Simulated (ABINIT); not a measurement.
MgTe (Fm-3m), treated twice.

Symmetry: Fm-3m, No. 225, cubic system. The conventional cell has a = 5.945 Å, b = 5.945 Å, c = 5.945 Å, α = 90.00°, β = 90.00°, γ = 90.00°. Nearest to Mg lie 6 Te at 2.97 Å. Nearest to Te lie 6 Mg at 2.97 Å. Farther neighbours and most contacts between anions are not listed.

```xyz
2
Lattice="0.0000 2.9724 2.9724 2.9724 0.0000 2.9724 2.9724 2.9724 0.0000" Properties=species:S:1:pos:R:3 pbc="T T T"
Mg    0.0000    0.0000    0.0000
Te    2.9724    2.9724    2.9724
```

The cell and positions are those that the Materials Project relaxed with its own functionals (PBE, PBE+U or r2SCAN), kept fixed. This is not the form that MgTe usually takes at ambient conditions. Spin-orbit coupling is left out unless a run names it.

The first (ABINIT, G0W0 on LDA, norm-conserving files, 4×4×4 mesh, 56 bands, screening to 108.8 eV, Godby-Needs plasmon pole) moved the gap on the mesh from 0.36 eV to 1.01 eV.

Question: What gap does the second give (ABINIT, QSGW on LDA, norm-conserving files, 4×4×4 mesh, 56 bands, screening to 108.8 eV, Godby-Needs plasmon pole, carried to self-consistency)?

1.36 eV, that is +0.34 eV from the first. Updating levels and orbitals weakens the screening, and without vertex terms the gap overshoots.

The 4×4×4 mesh is coarse for this cell, which bears on the long-range parts of exchange and screening.

In the updated screening the q = 0 part is built from Kohn-Sham bands under a rigid shift, the other q from the quasiparticle levels.

Measured cost of this study's runs, whether or not they are used above (ABINIT, LDA, MgTe, 2 atoms, cutoff 39 Ha), all on 8 MPI ranks of Arm Neoverse V1, shared host:

| run | k-mesh | bands | screening cutoff | frequencies | runs | wall time |
| --- | --- | --- | --- | --- | --- | --- |
| SCF | 6×6×6 | – | – | – | 1 | 8.8 s |
| states at fixed density | 4×4×4 | 60 | – | – | 1 | 7 s |
| screening | 4×4×4 | 56 | 4 Ha | plasmon pole | 1 | 10 s |
| G0W0 self-energy | 4×4×4 | 56 | 4 Ha | plasmon pole | 1 | 4.2 s |
| QSGW self-energy, one cycle | 4×4×4 | 56 | 4 Ha | plasmon pole | 5 | 57 to 58 s each |
| screening, one cycle | 4×4×4 | 56 | 4 Ha | plasmon pole | 8 | 3.7 to 9 s each |

Each time is that of one step. Some steps read the files of earlier runs, which need not all be listed here.

[Paths, hosts, dates, memory and timing lines, banners, echoed tables and standing remarks are left out of the program output.]

[Logs are printed without paths, hosts, clocks, repeated set-up lines and the standing remarks that a program may print on its own settings, such as how far it seeks lower states.]

[Runs of the session that timed out or met a known fault of the program may be left out.]

[Hosts, paths, dates, database ids (printed as entryN), source tags and the programs' standing remarks are cut or masked in the printed files.]

[G0W0 gaps are taken among the corrected bands and points alone; a level outside them can change the order at an edge.]

[Where the unnamed code stands beside ABINIT at settings called matched, ABINIT's density can come from a denser mesh and the files from another edition; pairs whose starting gaps differed by over 0.03 eV were left out, so agreement reads better than it is.]
